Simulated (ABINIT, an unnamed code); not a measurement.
# TlCl (Pm-3m): bands and cutoff in G0W0 with ABINIT

Aim: raise bands and screening cutoff together for TlCl (Pm-3m) and follow gap and time.

Program: ABINIT 10.8.3. Level of theory: PBE and many-body steps on it, plane waves. Results are calculated unless marked as measured.

The database entry behind the starting cell differs from later determinations by our own check (0.1 to 0.3 % short, probably kX units), so it need not match the best structure at ambient conditions.

## (1) Starting point

Symmetry: Pm-3m, No. 221, cubic system. The conventional cell has a = 3.834 Å, b = 3.834 Å, c = 3.834 Å, α = 90.00°, β = 90.00°, γ = 90.00°. Tl has 8 Cl at 3.32 Å nearest. Cl has 8 Tl at 3.32 Å nearest. Farther neighbours and most contacts between anions are not listed.

The cell and positions come from the Crystallography Open Database and are kept as given unless a step says otherwise. Spin-orbit coupling is left out unless a step names it.

## (2) Empty states on the mesh, 4×4×4 mesh, 190 bands

This step: ABINIT 10.8.3; DFT, PBE, plane waves, norm-conserving pseudopotentials.

The sums over transitions need many empty states on a uniform mesh; this step solves for them.

Input file run.abi:

```
acell 3*1.0 Angstrom
rprim 
  3.834000000000 0.000000000000 0.000000000000
  0.000000000000 3.834000000000 0.000000000000
  0.000000000000 0.000000000000 3.834000000000
ntypat 2
znucl 81 17
natom 2
typat 1 2
xred 
  0.000000000000 0.000000000000 0.000000000000
  0.500000000000 0.500000000000 0.500000000000
pp_dirpath "pseudos"
pseudos "Tl.upf, Cl.upf"
ecut 34
ngkpt 4 4 4
nshiftk 1
shiftk 0 0 0
kptopt 1
chksymbreak 0
irdden 1
istwfk *1
nband 190
prtvol 0
optdriver 6
gwr_task "HDIAGO"
paral_kgb 0
occopt 1
indata_prefix "in"
outdata_prefix "out"
tmpdata_prefix "tmp"
```

On the command line:

```sh
> OMP_NUM_THREADS=1 mpirun -n 4 abinit run.abi > log
```

Log:

```text
.Version 10.8.3 of ABINIT. v10.8.2 released Aug 2026.

 Symmetries : space group Pm -3 m (#221); Bravais cP (primitive cubic)
[... echo of the input left out ...]
== DATASET  1 ==================================================================
-   mpi_nproc: 4, omp_nthreads: 1 (-1 if OMP is not activated)

--- !DatasetInfo
iteration_state: {dtset: 1, }
dimensions: {natom: 2, nkpt: 10, mband: 190, nsppol: 1, nspinor: 1, nspden: 1, mpw: 3695, }
cutoff_energies: {ecut:  34.0, pawecutdg:  -1.0, }
[...]
Direct band gap semiconductor
 Fundamental gap:     2.082 (eV)
   VBM:     4.127 (eV) at k: [ 5.0000E-01,  0.0000E+00,  0.0000E+00]
   CBM:     6.209 (eV) at k: [ 5.0000E-01,  0.0000E+00,  0.0000E+00]
 Direct gap:         2.082 (eV) at k: [ 5.0000E-01,  0.0000E+00,  0.0000E+00]

== END DATASET(S) ==============================================================
================================================================================

 -outvars: echo values of variables after computation  --------
           etotal      0.0000000000E+00
            nband         190
             nkpt          10
          spgroup         221
 [... the other variables as echoed above ...]

 Calculation completed.
```

Wall time 1.7 min (4 MPI ranks of Arm Neoverse V1, shared host); peak memory 3 GiB; 6.7 min of CPU time.

This step gave:

| Item | Value |
| --- | --- |
| gap | 2.082 eV |
| k of the valence top | 0.5, 0, 0 |
| k of the conduction bottom | 0.5, 0, 0 |
| least direct gap | 2.082 eV |
| k points computed | 10 |
| lowest point of the top converged band, above the valence top | 111.2298 eV |

On this mesh the gap is 2.082 eV.

The density comes from a self-consistent run that is not shown.

## (3) Screening, 4×4×4 mesh, 35 bands, screening to 76.2 eV

The RPA dielectric matrix is built and inverted for each q.

This step: RPA screening on PBE, plane waves, norm-conserving pseudopotentials.

Changes to run.abi since step 2:

```diff
@@ -20,10 +20,11 @@
 chksymbreak 0
-irdden 1
 istwfk *1
-nband 190
-prtvol 0
-optdriver 6
-gwr_task "HDIAGO"
-paral_kgb 0
 occopt 1
+irdwfk 1
+optdriver 3
+nband 35
+ecuteps 2.8
+inclvkb 2
+awtr 1
+symchi 1
 indata_prefix "in"
```

Log:

```text
.Version 10.8.3 of ABINIT. v10.8.2 released Aug 2026.

 Symmetries : space group Pm -3 m (#221); Bravais cP (primitive cubic)
[... echo of the input left out ...]
== DATASET  1 ==================================================================
-   mpi_nproc: 4, omp_nthreads: 1 (-1 if OMP is not activated)

--- !DatasetInfo
iteration_state: {dtset: 1, }
dimensions: {natom: 2, nkpt: 10, mband: 35, nsppol: 1, nspinor: 1, nspden: 1, mpw: 3695, }
cutoff_energies: {ecut:  34.0, pawecutdg:  -1.0, }
electrons: {nelect:   2.80000000E+01, charge:   0.00000000E+00, occopt:   1.00000000E+00, tsmear:   1.00000000E-02, }

 SCREENING: Calculation of the susceptibility and dielectric matrices

 Based on a program developped by R.W. Godby, V. Olevano, G. Onida, and L. Reining.
 Incorporated in ABINIT by V. Olevano, G.-M. Rignanese, and M. Torrent.
.Using double precision arithmetic ; gwpc =  8

[... cell and pseudopotentials left out ...]
--------------------------------------------------------------------------------

 ==== K-mesh for the wavefunctions ====
 Number of points in the irreducible wedge :    10
[... list of points left out ...]
 Together with 48 symmetry operations and time-reversal symmetry
 yields    64 points in the full Brillouin Zone.

 ==== Q-mesh for the screening function ====
 Number of points in the irreducible wedge :    10
[... list of points left out ...]
 Together with 48 symmetry operations and time-reversal symmetry
 yields    64 points in the full Brillouin Zone.

 setmesh: FFT mesh size selected  =    24x   24x   24
          total number of points  =        13824

 vcoul_init : cutoff-mode = AUXILIARY_FUNCTION
 q-points for optical limit:   1
     1)      0.000010    0.000020    0.000030

- screening: taking advantage of time-reversal symmetry
- Maximum band index for partially occupied states nbvw = 14
- Remaining bands to be divided among processors   nbcw = 21
- Number of bands treated by each node ~5

 Number of electrons calculated from density =   28.0000; Expected =   28.0000
 average of density, n =  0.073622
 r_s =    1.4801
 omega_plasma =   26.1733 [eV]

 calculating chi0 at frequencies [eV] :
  1    0.000000E+00    0.000000E+00
  2    0.000000E+00    2.617328E+01

--------------------------------------------------------------------------------
  q-point number  1        q = ( 0.000000, 0.000000, 0.000000) [r.l.u.]
--------------------------------------------------------------------------------
[... chi0 elements left out ...]
 For q-point:  0.000010 0.000020 0.000030
  dielectric constant =   5.4983
  dielectric constant without local fields =   6.3531

  Average fulfillment of the sum rule on Im[epsilon] for q-point    1 :     28.27  [%]
[... wings left out ...]
  q-point number  2        q = ( 0.250000, 0.000000, 0.000000) [r.l.u.]
--------------------------------------------------------------------------------
[... chi0 elements left out ...]
  Average fulfillment of the sum rule on Im[epsilon] for q-point    2 :     46.93  [%]

 [... 8 further q-points ...]
```

Run time: 9.2 s. Hardware: 4 MPI ranks; peak memory 0.56 GiB.

This step gave:

- ε∞ with local fields, on this mesh, along the program's q direction: 5.498
- the same without local fields: 6.353
- plasma frequency: 26.17 eV
- plane waves in the screening matrix: 81

Local fields lower ε∞ by 13 %. On a Γ-centred mesh this coarse the value itself is usually too large, while a short band sum pulls it down.

## (4) 35 bands, 76.2 eV

The self-energy is evaluated for the states that the input lists, and the levels follow from it, in one-shot runs by the linearised quasiparticle equation.

This step: G0W0 on PBE, plane waves, norm-conserving pseudopotentials.

Changes to run.abi since step 3:

```diff
@@ -23,8 +23,17 @@
 irdwfk 1
-optdriver 3
+optdriver 4
 nband 35
+gwcalctyp 0
+ecutsigx 34
+symsigma 1
+nkptgw 2
+kptgw 
+  0.5000000000 0.0000000000 0.0000000000
+  0.0000000000 0.0000000000 0.0000000000
+bdgw 
+  12 17
+  12 16
 ecuteps 2.8
-inclvkb 2
-awtr 1
-symchi 1
+irdscr 1
+ppmodel 1
 indata_prefix "in"
```

Log:

```text
.Version 10.8.3 of ABINIT. v10.8.2 released Aug 2026.

 Symmetries : space group Pm -3 m (#221); Bravais cP (primitive cubic)
[... echo of the input left out ...]
== DATASET  1 ==================================================================
-   mpi_nproc: 4, omp_nthreads: 1 (-1 if OMP is not activated)

--- !DatasetInfo
iteration_state: {dtset: 1, }
dimensions: {natom: 2, nkpt: 10, mband: 35, nsppol: 1, nspinor: 1, nspden: 1, mpw: 3695, }
cutoff_energies: {ecut:  34.0, pawecutdg:  -1.0, }
electrons: {nelect:   2.80000000E+01, charge:   0.00000000E+00, occopt:   1.00000000E+00, tsmear:   1.00000000E-02, }

 SIGMA: Calculation of the GW corrections

 Based on a program developped by R.W. Godby, V. Olevano, G. Onida, and L. Reining.
 Incorporated in ABINIT by V. Olevano, G.-M. Rignanese, and M. Torrent.
.Using double precision arithmetic ; gwpc =  8

[... cell and pseudopotentials left out ...]
--------------------------------------------------------------------------------

 ==== K-mesh for the wavefunctions ====
 Number of points in the irreducible wedge :    10
[... list of points left out ...]
 Together with 48 symmetry operations and time-reversal symmetry
 yields    64 points in the full Brillouin Zone.

 ==== Q-mesh for screening function ====
 Number of points in the irreducible wedge :    10
[... list of points left out ...]
 Together with 48 symmetry operations and time-reversal symmetry
 yields    64 points in the full Brillouin Zone.

 vcoul_init : cutoff-mode = AUXILIARY_FUNCTION
 q-points for optical limit:   1
     1)      0.000010    0.000020    0.000030
 setmesh: FFT mesh size selected  =    40x   40x   40
          total number of points  =        64000

 Number of electrons calculated from density =   28.0000; Expected =   28.0000
 average of density, n =  0.073622
 r_s =    1.4801
 omega_plasma =   26.1733 [eV]

 === KS Band Gaps ===
  >>>> For spin  1
   Minimum direct gap =   2.0816 [eV], located at k-point      :   0.5000  0.0000  0.0000
   Fundamental gap    =   2.0816 [eV], Top of valence bands at :   0.5000  0.0000  0.0000
                                       Bottom of conduction at :   0.5000  0.0000  0.0000
 SIGMA fundamental parameters:
 PLASMON POLE MODEL  1
 number of plane-waves for SigmaX                 3695
 number of plane-waves for SigmaC and W             81
 number of plane-waves for wavefunctions          3695
 number of bands                                    35
 number of independent spin polarizations            1
 number of spinorial components                      1
 number of k-points in IBZ                          10
 number of q-points in IBZ                          10
 number of symmetry operations                      48
 number of k-points in BZ                           64
 number of q-points in BZ                           64
 number of frequencies for dSigma/dE                 9
 frequency step for dSigma/dE [eV]                0.25
 number of omega for Sigma on real axis              0
 max omega for Sigma on real axis  [eV]           0.00
 zcut for avoiding poles [eV]                     0.10

 EPSILON^-1 parameters (SCR file):
 dimension of the eps^-1 matrix on file             81
 dimension of the eps^-1 matrix used                81
 number of plane-waves for wavefunctions          3695
 number of bands                                    35
 number of q-points in IBZ                          10
 number of frequencies                               2
 number of real frequencies                          1
 number of imag frequencies                          1

 matrix elements of self-energy operator (all in [eV])

 Perturbative Calculation

--- !SelfEnergy_ee
iteration_state: {dtset: 1, }
kpoint     : [   0.500,    0.000,    0.000, ]
spin       : 1
KS_gap     :    2.082
QP_gap     :    3.074
Delta_QP_KS:    0.992
data: !SigmaeeData |
     Band     E0 <VxcDFT>   SigX SigC(E0)      Z dSigC/dE  Sig(E)    E-E0       E
       12   3.031 -14.475 -18.756   3.634   0.769  -0.300 -14.973  -0.498   2.534
       13   3.031 -14.475 -18.756   3.634   0.769  -0.300 -14.973  -0.498   2.534
       14   4.127 -14.751 -17.532   2.470   0.795  -0.257 -14.998  -0.247   3.881
       15   6.209  -9.276  -5.793  -2.590   0.835  -0.198  -8.530   0.746   6.955
       16  10.684 -10.266  -5.606  -3.038   0.830  -0.204  -8.920   1.346  12.030
       17  10.684 -10.266  -5.606  -3.038   0.830  -0.204  -8.920   1.346  12.030

--- !SelfEnergy_ee
iteration_state: {dtset: 1, }
kpoint     : [   0.000,    0.000,    0.000, ]
spin       : 1
KS_gap     :    9.325
QP_gap     :   10.746
Delta_QP_KS:    1.420
data: !SigmaeeData |
     Band     E0 <VxcDFT>   SigX SigC(E0)      Z dSigC/dE  Sig(E)    E-E0       E
       12   2.600 -13.758 -18.142   3.654   0.766  -0.305 -14.317  -0.560   2.041
       13   2.600 -13.758 -18.142   3.654   0.766  -0.305 -14.317  -0.560   2.041
       14   2.600 -13.758 -18.142   3.654   0.766  -0.305 -14.317  -0.560   2.041
       15  11.926  -8.940  -4.482  -3.422   0.831  -0.204  -8.079   0.861  12.787
       16  11.926  -8.940  -4.482  -3.422   0.831  -0.204  -8.079   0.861  12.787

== END DATASET(S) ==============================================================
================================================================================

 -outvars: echo values of variables after computation  --------
           etotal      0.0000000000E+00
            nband          35
             nkpt          10
          spgroup         221
 [... the other variables as echoed above ...]

 Calculation completed.
```

Wall time 4.1 s (4 MPI ranks); peak memory 0.64 GiB; 16 s of CPU time.

Numbers from this step:

- G0W0 gap on the points computed: 3.074 eV
- starting gap on the mesh: 2.082 eV
- k of the valence top: 0.5, 0, 0
- k of the conduction bottom: 0.5, 0, 0
- Z at the valence top: 0.795
- Z at the conduction bottom: 0.835
- least direct G0W0 gap on the computed points: 3.074 eV

The gap on the mesh goes from 2.08 eV to 3.07 eV, a correction of +0.99 eV.

## (5) Screening, 4×4×4 mesh, 82 bands, screening to 141.5 eV

This step: RPA screening on PBE, plane waves, norm-conserving pseudopotentials.

Changes to run.abi since step 4:

```diff
@@ -23,17 +23,8 @@
 irdwfk 1
-optdriver 4
-nband 35
-gwcalctyp 0
-ecutsigx 34
-symsigma 1
-nkptgw 2
-kptgw 
-  0.5000000000 0.0000000000 0.0000000000
-  0.0000000000 0.0000000000 0.0000000000
-bdgw 
-  12 17
-  12 16
-ecuteps 2.8
-irdscr 1
-ppmodel 1
+optdriver 3
+nband 82
+ecuteps 5.2
+inclvkb 2
+awtr 1
+symchi 1
 indata_prefix "in"
```

Log:

```text
.Version 10.8.3 of ABINIT. v10.8.2 released Aug 2026.

 Symmetries : space group Pm -3 m (#221); Bravais cP (primitive cubic)
[... echo of the input left out ...]
== DATASET  1 ==================================================================
-   mpi_nproc: 4, omp_nthreads: 1 (-1 if OMP is not activated)

--- !DatasetInfo
iteration_state: {dtset: 1, }
dimensions: {natom: 2, nkpt: 10, mband: 82, nsppol: 1, nspinor: 1, nspden: 1, mpw: 3695, }
cutoff_energies: {ecut:  34.0, pawecutdg:  -1.0, }
electrons: {nelect:   2.80000000E+01, charge:   0.00000000E+00, occopt:   1.00000000E+00, tsmear:   1.00000000E-02, }

 SCREENING: Calculation of the susceptibility and dielectric matrices

 Based on a program developped by R.W. Godby, V. Olevano, G. Onida, and L. Reining.
 Incorporated in ABINIT by V. Olevano, G.-M. Rignanese, and M. Torrent.
.Using double precision arithmetic ; gwpc =  8

[... cell and pseudopotentials left out ...]
--------------------------------------------------------------------------------

 ==== K-mesh for the wavefunctions ====
 Number of points in the irreducible wedge :    10
[... list of points left out ...]
 Together with 48 symmetry operations and time-reversal symmetry
 yields    64 points in the full Brillouin Zone.

 ==== Q-mesh for the screening function ====
 Number of points in the irreducible wedge :    10
[... list of points left out ...]
 Together with 48 symmetry operations and time-reversal symmetry
 yields    64 points in the full Brillouin Zone.

 setmesh: FFT mesh size selected  =    27x   27x   27
          total number of points  =        19683

 vcoul_init : cutoff-mode = AUXILIARY_FUNCTION
 q-points for optical limit:   1
     1)      0.000010    0.000020    0.000030

- screening: taking advantage of time-reversal symmetry
- Maximum band index for partially occupied states nbvw = 14
- Remaining bands to be divided among processors   nbcw = 68
- Number of bands treated by each node ~17

 Number of electrons calculated from density =   28.0000; Expected =   28.0000
 average of density, n =  0.073622
 r_s =    1.4801
 omega_plasma =   26.1733 [eV]

 calculating chi0 at frequencies [eV] :
  1    0.000000E+00    0.000000E+00
  2    0.000000E+00    2.617328E+01

--------------------------------------------------------------------------------
  q-point number  1        q = ( 0.000000, 0.000000, 0.000000) [r.l.u.]
--------------------------------------------------------------------------------
[... chi0 elements left out ...]
 For q-point:  0.000010 0.000020 0.000030
  dielectric constant =   5.5092
  dielectric constant without local fields =   6.4495

  Average fulfillment of the sum rule on Im[epsilon] for q-point    1 :     61.50  [%]
[... wings left out ...]
  q-point number  2        q = ( 0.250000, 0.000000, 0.000000) [r.l.u.]
--------------------------------------------------------------------------------
[... chi0 elements left out ...]
  Average fulfillment of the sum rule on Im[epsilon] for q-point    2 :     78.46  [%]

 [... 8 further q-points ...]
```

Elapsed: 30 s, on 4 MPI ranks; peak memory 0.8 GiB.

Numbers from this step:

| Quantity | Value |
| --- | --- |
| ε∞ with local fields, on this mesh, along the program's q direction | 5.509 |
| the same without local fields | 6.449 |
| plasma frequency | 26.17 eV |
| plane waves in the screening matrix | 203 |

(Continued in part 2 of 2.)

[Paths, hosts, dates, memory and timing lines, banners, echoed tables and standing remarks are left out of the program output.]

[Logs are printed without paths, hosts, clocks, repeated set-up lines and the standing remarks that a program may print on its own settings, such as how far it seeks lower states.]

[Runs of the session that timed out or met a known fault of the program may be left out.]

[Hosts, paths, dates, database ids (printed as entryN), source tags and the programs' standing remarks are cut or masked in the printed files.]

[G0W0 gaps are taken among the corrected bands and points alone; a level outside them can change the order at an edge.]

[Where the unnamed code stands beside ABINIT at settings called matched, ABINIT's density can come from a denser mesh and the files from another edition; pairs whose starting gaps differed by over 0.03 eV were left out, so agreement reads better than it is.]
